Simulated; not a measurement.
# ThSiO4 (I4_1/amd) (192 atoms): cheaper and dearer calculations compared, part 3 of 5

Aim: see how far forces, energy, pressure and gap of ThSiO4 (I4_1/amd) (192 atoms) move when the settings change, and what each change costs. A setting counts as converged where the r.m.s. difference of forces stays under 1 % of the r.m.s. force.

Kohn-Sham DFT, PBE, PAW (set soft_2), plane waves.

The cell: 32 Th, 32 Si and 128 O. Only the Γ point is sampled in the main run, in a cell whose shortest periodic width is 13 Å. No spin–orbit coupling is included.

So far. Step 5 (Functional RPBE): Forces differ from the reference by 93 meV/Å r.m.s., 2.3 % of their size; the pressure by +3.7 GPa and the gap by -0.0064 eV. Step 6 (Support functions high): Forces differ from the reference by 1.6 meV/Å r.m.s., 0.039 % of their size, well within a tolerance of 1 %; the energy by -5.2 meV/atom. It took 47 s and 17 cycles; the reference's time can't be set against it, since the two runs asked for unlike analyses.

## (7) Charge +1 (smearing 0.025 eV, spin polarised)

One electron is taken out with the atoms held, which probes the frontier levels; spin is allowed. Besides, the occupations change to fermi-dirac smearing of 0.025 eV.

This step: Kohn-Sham DFT, PBE, PAW (set soft_2), plane waves.

File input.yaml:

```yaml
crystal:
  lattice:
    - [14.296, 0.0, 0.0]
    - [0.0, 14.296, 0.0]
    - [0.0, 0.0, 12.618]
  atoms:
    [... the 192 atom lines of step 2 ...]
total_charge: 1
kpoints:
  mp_grid: { grid: [1, 1, 1] }
hamiltonian:
  xc: pbe
scf:
  occupations: { method: fermi_dirac, width: 0.025 }
  lower_state_search: "off"
output:
  forces: true
  stress: true
  populations: true
  dos:
    method: { smearing: { sigma: 0.1 } }
    de: 0.1
    projected: { site_lists: { O: [O], Si: [Si], Th: [Th] } }
  eigenvalues: true
  write_density: true
  write_potential: true
  volumetric_format: npy
magnetization:
  spin_polarized: true
```

Run with:

```sh
$ dft run input.yaml --threads 6 --pin off --max-ram 102400MiB --backend cuda --events-out ev --progress --plain --runs-dir out
```

Numbers of over 12 decimals in the logs are rounded to 6 here.

The log of the run:

```text
[...]
band count auto-derived: 848 (N_el = 1279.0; filled up to band 640; 832 by the electrons, moments and atoms)
[...]
GPU FFT provider: cuFFT
GPU libraries: cuBLAS 13.8.2, cuFFT 12.4.0, cuSOLVER 12.3.4
Crystal: 192 atoms, lattice volume = 2578.812 Å³
Basis set: ecut = 420 eV, 50407 PW (Γ), exchange–correlation on 192×192×180 points (8 copies of the dense FFT grid, shifted against one another)
Bands: 848, of which v1, the nominal top of the filled ones, is band 640 counted from 1 (639 counted from 0)
Symmetry: 1 space group operations
[...]
k-points: 1
[...]
GPU buffer pool allocated for 829440 grid points (all kernels)
[...]
SCF iter   1: F=—  HF=-516767.423894 eV  |F-HF|=—  |Δ(HF+E_count)|=         —  Δρ=4.34e-2 (↑4.34e-2 ↓4.34e-2)  dr2=1.87e2  dr2_m=0.00e0  M=0.000 μB ∫|m|=0.000 μB  β_m=0.30  ethr=3.10e-3  ⟨swp⟩=5.0  Hψ=6208  notcnv=0
[...]
spin=Collinear: Resta preconditioning applied to the charge; magnetization (m = ρ↑ − ρ↓) channel mixes plain (no charge-response kernel on spin).
SCF iter   2: F=—  HF=-516732.831992 eV  |F-HF|=—  |Δ(HF+E_count)|=    3.46e1  Δρ=2.51e-2 (↑2.51e-2 ↓2.51e-2)  dr2=6.77e1  dr2_m=0.00e0  M=0.000 μB ∫|m|=0.000 μB  β_m=0.46  ethr=3.10e-3  ⟨swp⟩=2.0  Hψ=1605  notcnv=0  defer=187
SCF iter   3: F=—  HF=-516718.153538 eV  |F-HF|=—  |Δ(HF+E_count)|=    1.47e1  Δρ=1.05e-2 (↑1.05e-2 ↓1.05e-2)  dr2=1.23e1  dr2_m=0.00e0  M=0.000 μB ∫|m|=0.000 μB  β_m=0.62  ethr=3.10e-3  ⟨swp⟩=2.0  Hψ=1290  notcnv=0  defer=187
[...]
SCF iter  16: F=—  HF=-516717.186848 eV  |F-HF|=—  |Δ(HF+E_count)|=   2.71e-7  Δρ=2.37e-6 (↑2.37e-6 ↓2.37e-6)  dr2=5.00e-7  dr2_m=0.00e0  M=0.000 μB ∫|m|=0.000 μB  β_m=0.59  ethr=2.05e-10  ⟨swp⟩=2.0  Hψ=1239  notcnv=0  defer=187
SCF iter  17: F=-516717.186848 eV  HF=-516717.186848 eV  |F-HF|=2.21e-8  |Δ(HF+E_count)|=   1.14e-7  Δρ=8.75e-7 (↑8.75e-7 ↓8.75e-7)  dr2=8.14e-8  dr2_m=0.00e0  M=0.000 μB ∫|m|=0.000 μB  ethr=7.82e-12  ⟨swp⟩=19.0  Hψ=7946  notcnv=0
SCF 1 converged in 17 iterations: F = -516717.186848 eV  dr2 = 8.14e-8
[...]
SCF converged after 17 iterations
Magnetization: 0.0000 μB (639.5000 up, 639.5000 down)
Absolute magnetization: 0.0000 μB (∫|ρ↑−ρ↓|)
[...]
Per-site moments (μB) at R_I (Å): [(0.0, 1.011164), (0.0, 0.999889), (0.0, 0.988901), (0.0, 0.995150), (0.0, 0.602729), (0.0, 0.618042), (0.0, 0.611190), (0.0, 0.606379), [...]
Free energy (F): -516717.186848 eV
[...]
Internal energy: -516717.148358 eV  (E = F + TS)
E sigma→0 (E₀):  -516717.167603 eV
Entropy (-TS):   -0.038490 eV (-0.200 meV/atom)
Fermi energy:    7.962075 eV
[...]
Σ components = -516717.186848   (vs F -516717.186848, Δ=0.00e0)
--- Forces (eV/Å), atoms counted from 1 ---
  atom   1  Th    -0.27164612     0.39310057     0.19844151
  atom   2  Th    -0.25930173     0.08209208    -0.15359770
  atom   3  Th     0.61329557    -0.83987380     0.08483714
  atom   4  Th     0.05224907     0.01033357     0.58567738
[...]
atom 192  O      0.04023388    -6.74002783     5.77317167
  max |Σ_I F_I| component: 3.66e-5 eV/Å
--- Stress (GPa, compression-positive) ---
       19.912030       0.037814       0.613213
        0.037813      19.710943       0.533025
        0.613212       0.533024      21.071446
  P = ⅓ Tr σ = 20.2315 GPa (202.315 kbar)
--- Band table (eV) ---
[...]
--- Löwdin populations: 192 sites ---
  site symbol       q [e]    m [muB]
     0     Th     10.6167     0.0000
     1     Th     10.6089     0.0000
     2     Th     10.6103     0.0000
[...]
191      O      6.6998     0.0000
  spilling = 0.007692 (of n_electrons = 1279.000000)
```

It took 8.5 s on 1 × NVIDIA H100 80GB HBM3 with 6 threads of AMD EPYC 7R13 (Zen 3), shared host; peak memory 1.7 GiB.

That memory is the host's; the program planned up to 13.4 GiB on the GPU.

The program notes that spin was on with no starting moments.

Keys that differ from the reference: magnetization.spin_polarized = true, scf.lower_state_search = "off", scf.occupations.width = 0.025 and total_charge = 1.

Forces differ from the reference by 37 meV/Å r.m.s., 0.93 % of their size. The charged cell sits on a uniform background, and 2 levels, counted over both spins, are partly filled, with a moment of 0.00 μB; smearing, self-interaction or a start without moments can each leave the charge so.

Numbers from this run:

- free energy: -516717.1868 eV
- free energy per atom: -2691.2353 eV/atom
- SCF cycles: 17
- pressure: 20.23 GPa
- r.m.s. force component: 4 eV/Å
- longest force: 13.17 eV/Å
- Fermi energy: 7.962 eV
- levels partly filled by over 2 per cent: 2
- spilling of the projection: 0.007692

Length of the force by element:

```
element  coordination  atoms  mean length of the force (eV/Å)  spread  least  most
      O           all    128                             8.21    1.55   4.43  13.2
     Si           all     32                             2.63    1.27  0.592  6.36
     Th           all     32                            0.632   0.248  0.182  1.12
```

Löwdin charges by element (they lack the spilled electrons, 0.051 e an atom on average):

```
element  coordination  atoms  mean charge (e)  spread   least    most
      O           all    128           -0.700  0.0097  -0.729  -0.673
     Si           all     32             1.75  0.0051    1.74    1.76
     Th           all     32             1.39  0.0089    1.38    1.42
```

States in the cell by windows of 1 eV, zero at the Fermi level; the larger projections on atomic orbitals stand beside the total:

```
from (eV)  to (eV)  total up  total down    O p  Th f  Th d
      -10       -7       0.0         0.0    0.0   0.0   0.0
       -7       -6       8.7         8.7   11.5   0.1   1.8
       -6       -5      23.3        23.3   31.6   0.9   2.1
       -5       -4      73.5        73.5  107.1   2.4  12.2
       -4       -3      45.6        45.6   72.1   1.6   7.2
       -3       -2      80.9        80.9  137.8   3.5  10.2
       -2       -1      84.5        84.5  150.0   4.9   7.1
       -1        0      67.0        67.0  122.7   5.2   3.5
        0        1       0.6         0.6    1.2   0.0   0.0
        1        3       0.0         0.0    0.0   0.0   0.0
        3        4      10.5        10.5    0.5  18.2   1.9
```

Between -26 and -10 eV lie 448 more states.

The stored curve holds about 1215 of the 1279 electrons; the rest, give or take the few that broadening carries across the Fermi level, lie in deeper levels below its range.

The levels nearest the highest filled one (over half full), pooled over k-points and spins:

```
level less the highest filled one (eV)  occupation
                                -0.142       0.997
                                -0.142       0.997
                                -0.136       0.996
                                -0.136       0.996
                                     0       0.511
                                     0       0.511
                                  3.81           0
                                  3.81           0
                                  3.82           0
                                  3.82           0
                                  3.82           0
                                  3.82           0
```

Electrostatic potential energy in the ac plane at fractional y = 0.000, with atoms of Th and Si and O within 0.2 Å of it. With pseudopotentials it is smooth inside the atoms' cores, unlike the true potential.

Ten even steps from '0' (-77 eV) to '9' (13 eV), each cell a mean:
```
0158999988789999862001589999888899998630
5689999753246899987556899997532478999875
8998998620004799889889999986200048999999
9864588730015896447999645886300158974579
6654589875568996446667545898755689974466
2478999999899999875324788999998999998863
3579999999999999986435899999999999999964
8899999986678999998888999999866799999998
9999999863247999999999999998532479999999
7899986664356679998888999866543566799988
2468963468875348985324789644687753489853
0047986789997679862000489866899976798620
0158999998889999863001589999888899998730
5689999864357899987556899998633478999876
9998998620004899999989999986200047999999
9864588630015896457998645897300148975579
6654589865457996446767545898754579964466
2478999998889999886324688999988899998753
3589999999999999996434799999999999999864
8899999987678999998878999999866789999998
9999999863247999999999999998532479999999
8899987664346679998888999866543566799988
2478963468775348985334789644688753489853
0048986689998679862000489866899976798620
```
Columns run along a (14.3 Å; values clipped at the 3rd and 97th percentile), rows up along c (12.6 Å). Atoms in or near the plane, at fractional coordinates: Th at (0.00, 0.00), Th at (0.25, 0.37), Si at (0.00, 0.25), Si at (0.25, 0.12), O at (0.33, 0.06), O at (0.41, 0.32), O at (0.08, 0.32), O at (0.17, 0.05), Th at (0.00, 0.50), Th at (0.25, 0.88), Si at (0.00, 0.75), Si at (0.25, 0.63), O at (0.34, 0.55), O at (0.42, 0.82) and more.

Valence density in the ac plane at fractional y = 0.000, with atoms of Th and Si and O within 0.2 Å of it. It is the smooth field of the valence electrons, not physical close to the nuclei.

Ten even steps from '0' (0.0 e/Å³) to '9' (6.8 e/Å³), each cell a mean:
```
1210000000000000012112100000000000000121
1100000011111000001111000000111110000011
0001000121011000110000010001211110001100
0147510111121003772001376101211210037620
0158610001110003773101587200011100037731
0011100000000000111000121000000000001110
0000000000000000000000000000000000000000
0000000000000000000000000000000000000000
0000000000000000000000000000000000000000
0000014310012420000000000134200124200000
1110149830015972001111000498310159720011
0110024310002431012111100243100024310121
1210000000000000012112100000000000000011
1100000011110000001111000000111110000001
0001000121111000110000010001211110000000
0147510121111003762001475101211110036620
0158610011110004873001596100011100048831
0011100000000000111000121000000000002210
0000000000000000000000000000000000000000
0000000000000000000000000000000000000000
0000000000000000000000000000000000000000
0000013320013431000000000144200124200000
1100049831016972001111000499410169720011
1110024410002331012111100143100024310121
```
Columns run along a (14.3 Å), rows up along c (12.6 Å). Atoms in or near the plane, at fractional coordinates: Th at (0.00, 0.00), Th at (0.25, 0.37), Si at (0.00, 0.25), Si at (0.25, 0.12), O at (0.33, 0.06), O at (0.41, 0.32), O at (0.08, 0.32), O at (0.17, 0.05), Th at (0.00, 0.50), Th at (0.25, 0.88), Si at (0.00, 0.75), Si at (0.25, 0.63), O at (0.34, 0.55), O at (0.42, 0.82) and more.

## (8) Cutoff 350 eV

The basis is cut, and this run measures the price in accuracy. It goes from 420 to 350 eV.

input.yaml, the sections that differ from step 7:

```yaml
scf:
  occupations: { method: fermi_dirac, width: 0.05 }
output:
  forces: true
  stress: true
  populations: true
  dos:
    method: { smearing: { sigma: 0.08 } }
    de: 0.1
    projected: { site_lists: { O: [O], Si: [Si], Th: [Th] } }
  eigenvalues: true
basis:
  ecutwfc: "350 eV"
# crystal, kpoints, hamiltonian: as in step 7
# total_charge: removed
# magnetization: removed
```

The log of the run:

```text
Warning: basis.ecutwfc = 350 eV is below the records' recommended 420 eV, and the density's cutoff is lower with it unless basis.ecutrho_ratio is high enough to keep the records' density cutoff: compare with a run at a higher cutoff
[...]
GPU FFT provider: cuFFT
GPU libraries: cuBLAS 13.8.2, cuFFT 12.4.0, cuSOLVER 12.3.4
Crystal: 192 atoms, lattice volume = 2578.812 Å³
Basis set: ecut = 350 eV, 38367 PW (Γ), exchange–correlation on 180×180×160 points (8 copies of the dense FFT grid, shifted against one another)
Bands: 832, of which v1, the nominal top of the filled ones, is band 640 counted from 1 (639 counted from 0)
Symmetry: 1 space group operations
[...]
k-points: 1
[...]
GPU buffer pool allocated for 648000 grid points (all kernels)
[...]
SCF iter   1: F=—  HF=-516698.074474 eV  |F-HF|=—  |Δ(HF+E_count)|=         —  Δρ=5.91e-3  dr2=2.01e-1  ethr=1.77e-3  ⟨swp⟩=4.0  Hψ=3258  notcnv=0
[...]
SCF iter   8: F=—  HF=-516698.333594 eV  |F-HF|=—  |Δ(HF+E_count)|=   5.88e-7  Δρ=2.41e-6  dr2=2.28e-7  ethr=1.58e-10  ⟨swp⟩=2.0  Hψ=1038  notcnv=0  defer=104
SCF iter   9: F=-516698.333594 eV  HF=-516698.333594 eV  |F-HF|=4.77e-8  |Δ(HF+E_count)|=   7.47e-8  Δρ=1.83e-6  dr2=7.18e-8  ethr=7.81e-12  ⟨swp⟩=12.0  Hψ=3882  notcnv=0
SCF 1 converged in 9 iterations: F = -516698.333594 eV  dr2 = 7.18e-8
[...]
SCF converged after 9 iterations
Free energy (F): -516698.333594 eV
[...]
Internal energy: -516698.333594 eV  (E = F + TS)
E sigma→0 (E₀):  -516698.333594 eV
Fermi energy:    9.845979 eV
[...]
Σ components = -516698.333594   (vs F -516698.333594, Δ=0.00e0)
--- Forces (eV/Å), atoms counted from 1 ---
  atom   1  Th    -0.27256442     0.47533662     0.17784041
  atom   2  Th    -0.30597068     0.14997188    -0.07286918
  atom   3  Th     0.67527610    -0.87629862     0.09579475
  atom   4  Th     0.01600411    -0.02234352     0.67339164
[...]
atom 192  O      0.03319958    -6.76632306     5.81569083
  max |Σ_I F_I| component: 6.22e-5 eV/Å
--- Stress (GPa, compression-positive) ---
       19.545161       0.039141       0.611462
        0.039141      19.345032       0.534420
        0.611461       0.534419      20.647254
  P = ⅓ Tr σ = 19.8458 GPa (198.458 kbar)
--- Band table (eV) ---
[...]
--- Löwdin populations: 192 sites ---
  site symbol       q [e]
     0     Th     10.6230
     1     Th     10.6151
     2     Th     10.6167
[...]
191      O      6.7081
  spilling = 0.007507 (of n_electrons = 1280.000000)
```

It took 4.6 s on 1 × NVIDIA H100 80GB HBM3 with 6 threads; peak memory 1.5 GiB; 7.5 s of CPU time.

That memory is the host's; the program planned up to 6.9 GiB on the GPU.

The program notes that the cutoff lies under the one recommended for these potentials.

Forces differ from the reference by 6.7 meV/Å r.m.s., 0.17 % of their size, well within a tolerance of 1 %; the energy by +56 meV/atom and the pressure by -0.05 GPa.

## (9) K-mesh 2×2×2

A denser mesh tests the sampling of the Brillouin zone.

Edit input.yaml of step 8 so:

```diff
@@ -8,3 +8,3 @@
 kpoints:
-  mp_grid: { grid: [1, 1, 1] }
+  mp_grid: { grid: [2, 2, 2] }
 hamiltonian:
@@ -22,3 +22 @@
   eigenvalues: true
-basis:
-  ecutwfc: "350 eV"
```

The log of the run:

```text
[...]
concurrent solve slots: 4 of 6 are kept, ahead of what memory takes: no pass of the eigensolver takes more rounds on 4
[...]
GPU FFT provider: cuFFT
GPU libraries: cuBLAS 13.8.2, cuFFT 12.4.0, cuSOLVER 12.3.4
Crystal: 192 atoms, lattice volume = 2578.812 Å³
Basis set: ecut = 420 eV, 50407 PW (Γ), exchange–correlation on 192×192×180 points (8 copies of the dense FFT grid, shifted against one another)
Bands: 832, of which v1, the nominal top of the filled ones, is band 640 counted from 1 (639 counted from 0)
Symmetry: 1 space group operations
[...]
k-points: 8
[...]
GPU buffer pool allocated for 829440 grid points (all kernels)
[...]
SCF iter   1: F=—  HF=-516709.117501 eV  |F-HF|=—  |Δ(HF+E_count)|=         —  Δρ=2.79e-3  dr2=5.82e-2  ethr=1.77e-3  ⟨swp⟩=4.2  Hψ=26098  notcnv=0
[...]
SCF iter   8: F=—  HF=-516709.270748 eV  |F-HF|=—  |Δ(HF+E_count)|=   1.56e-7  Δρ=3.05e-6  dr2=3.55e-7  ethr=3.05e-10  ⟨swp⟩=2.0  Hψ=8761  notcnv=0  defer=303
SCF iter   9: F=-516709.270748 eV  HF=-516709.270748 eV  |F-HF|=9.66e-9  |Δ(HF+E_count)|=   6.01e-8  Δρ=1.08e-6  dr2=2.47e-8  ethr=7.81e-12  ⟨swp⟩=11.6  Hψ=30348  notcnv=0
SCF 1 converged in 9 iterations: F = -516709.270748 eV  dr2 = 2.47e-8
[...]
SCF converged after 9 iterations
Free energy (F): -516709.270748 eV
[...]
Internal energy: -516709.270748 eV  (E = F + TS)
E sigma→0 (E₀):  -516709.270748 eV
Fermi energy:    9.842500 eV
[...]
Σ components = -516709.270748   (vs F -516709.270748, Δ=0.00e0)
--- Forces (eV/Å), atoms counted from 1 ---
  atom   1  Th    -0.27382949     0.47326595     0.17510434
  atom   2  Th    -0.30358038     0.15277878    -0.07604918
  atom   3  Th     0.66889333    -0.87373551     0.09510403
  atom   4  Th     0.01828867    -0.02242269     0.66460241
[...]
atom 192  O      0.03107051    -6.77202535     5.82829094
  max |Σ_I F_I| component: 2.98e-5 eV/Å
--- Stress (GPa, compression-positive) ---
       19.605716       0.039201       0.611374
        0.039201      19.404050       0.534806
        0.611373       0.534805      20.696459
  P = ⅓ Tr σ = 19.9021 GPa (199.021 kbar)
--- Band table (eV; the first three rows and the last of 8) ---
[...]
--- Löwdin populations: 192 sites ---
  site symbol       q [e]
     0     Th     10.6277
     1     Th     10.6195
     2     Th     10.6213
[...]
191      O      6.7037
  spilling = 0.007689 (of n_electrons = 1280.000000)
```

Wall time 19 s (1 × NVIDIA H100 80GB HBM3 with 6 threads); peak memory 7.6 GiB; 56 s of CPU time.

That memory is the host's; the program planned up to 47.4 GiB on the GPU.

Forces differ from the reference by 2.1 meV/Å r.m.s., 0.053 % of their size, well within a tolerance of 1 %; the energy by -0.53 meV/atom and the gap by -0.0074 eV. It took 19 s and 9 cycles; the reference's time can't be set against it, since the two runs asked for unlike analyses.

## (10) Support functions low

The cell is solved in localised support functions.

This step: Kohn-Sham DFT, PBE, PAW (set soft_2), localised support functions (low).

input.yaml, the sections that differ from step 9:

```yaml
kpoints:
  mp_grid: { grid: [1, 1, 1] }
scf:
  occupations: { method: fermi_dirac, width: 0.05 }
  eigensolver: { kind: { support_functions: { accuracy: low } } }
  max_iter: 150
output:
  forces: true
  stress: true
  populations: true
  dos:
    method: { smearing: { sigma: 0.1 } }
    de: 0.1
    projected: { site_lists: { O: [O], Si: [Si], Th: [Th] } }
  eigenvalues: true
# crystal, hamiltonian: as in step 9
```

The log of the run:

```text
[...]
GPU FFT provider: cuFFT
GPU libraries: cuBLAS 13.8.2, cuFFT 12.4.0, cuSOLVER 12.3.4
Crystal: 192 atoms, lattice volume = 2578.812 Å³
Basis set: ecut = 420 eV, 50407 PW (Γ), exchange–correlation on 240×240×180 points (8 copies of the dense FFT grid, shifted against one another)
Bands: 768, of which v1, the nominal top of the filled ones, is band 640 counted from 1 (639 counted from 0)
Symmetry: 1 space group operations
k-points: 1
[...]
GPU buffer pool allocated for 1296000 grid points (all kernels)
[...]
SCF iter   1: F=—  HF=-516622.139116 eV  |F-HF|=—  |Δ(HF+E_count)|=         —  Δρ=9.67e-2  dr2=2.29e2  ethr=1.00e-1
[...]
SCF iter  11: F=—  HF=-516710.115728 eV  |F-HF|=—  |Δ(HF+E_count)|=   7.39e-3  Δρ=3.17e-5  dr2=4.03e-5  ethr=8.25e-9  κ⁻¹=6.9e-6(r=7)
SCF iter  12: F=-516710.118532 eV  HF=-516710.118533 eV  |F-HF|=5.17e-7  |Δ(HF+E_count)|=   2.80e-3  Δρ=1.08e-5  dr2=5.72e-6  ethr=3.15e-9
SCF 1 converged in 12 iterations: F = -516710.158233 eV  dr2 = 5.72e-6
[...]
SCF converged after 12 iterations
[...]
Free energy (F): -516710.158233 eV
[...]
Internal energy: -516710.158233 eV  (E = F + TS)
E sigma→0 (E₀):  -516710.158233 eV
Fermi energy:    9.846031 eV
[...]
Σ components = -516710.158233   (vs F -516710.158233, Δ=0.00e0)
--- Forces (eV/Å), atoms counted from 1 ---
  atom   1  Th    -0.27460346     0.47272404     0.17536104
  atom   2  Th    -0.30315122     0.15483347    -0.07585151
  atom   3  Th     0.66610963    -0.87285925     0.09442509
  atom   4  Th     0.01955205    -0.02247850     0.66283877
[...]
atom 192  O      0.03119408    -6.77604779     5.82589724
  max |Σ_I F_I| component: 1.35e-3 eV/Å
--- Stress (GPa, compression-positive) ---
       19.607254       0.039080       0.611197
        0.039080      19.406168       0.534739
        0.611196       0.534739      20.723546
  P = ⅓ Tr σ = 19.9123 GPa (199.123 kbar)
--- Band table (eV) ---
[...]
--- Löwdin populations: 192 sites ---
  site symbol       q [e]
     0     Th     10.6263
     1     Th     10.6184
     2     Th     10.6200
[...]
191      O      6.7035
  spilling = 0.007742 (of n_electrons = 1280.000000)
```

The job ended after 17 s (1 × NVIDIA H100 80GB HBM3 with 6 threads; peak memory 2.7 GiB).

That memory is the host's; the program planned up to 7.2 GiB on the GPU.

Keys that differ from the reference: support_functions.accuracy = "low" and scf.max_iter = 150.

Forces differ from the reference by 1.4 meV/Å r.m.s., 0.035 % of their size, well within a tolerance of 1 %; the energy by -5.1 meV/atom. It took 17 s and 12 cycles; the reference's time can't be set against it, since the two runs asked for unlike analyses. The two runs also began from different starting densities, which bears on cycles and time.

(Continued in part 4 of 5.)

[Logs are printed without paths, hosts, clocks, repeated set-up lines and the standing remarks that a program may print on its own settings, such as how far it seeks lower states.]

[Hosts, paths, dates, database ids (printed as entryN), source tags and the programs' standing remarks are cut or masked in the printed files.]
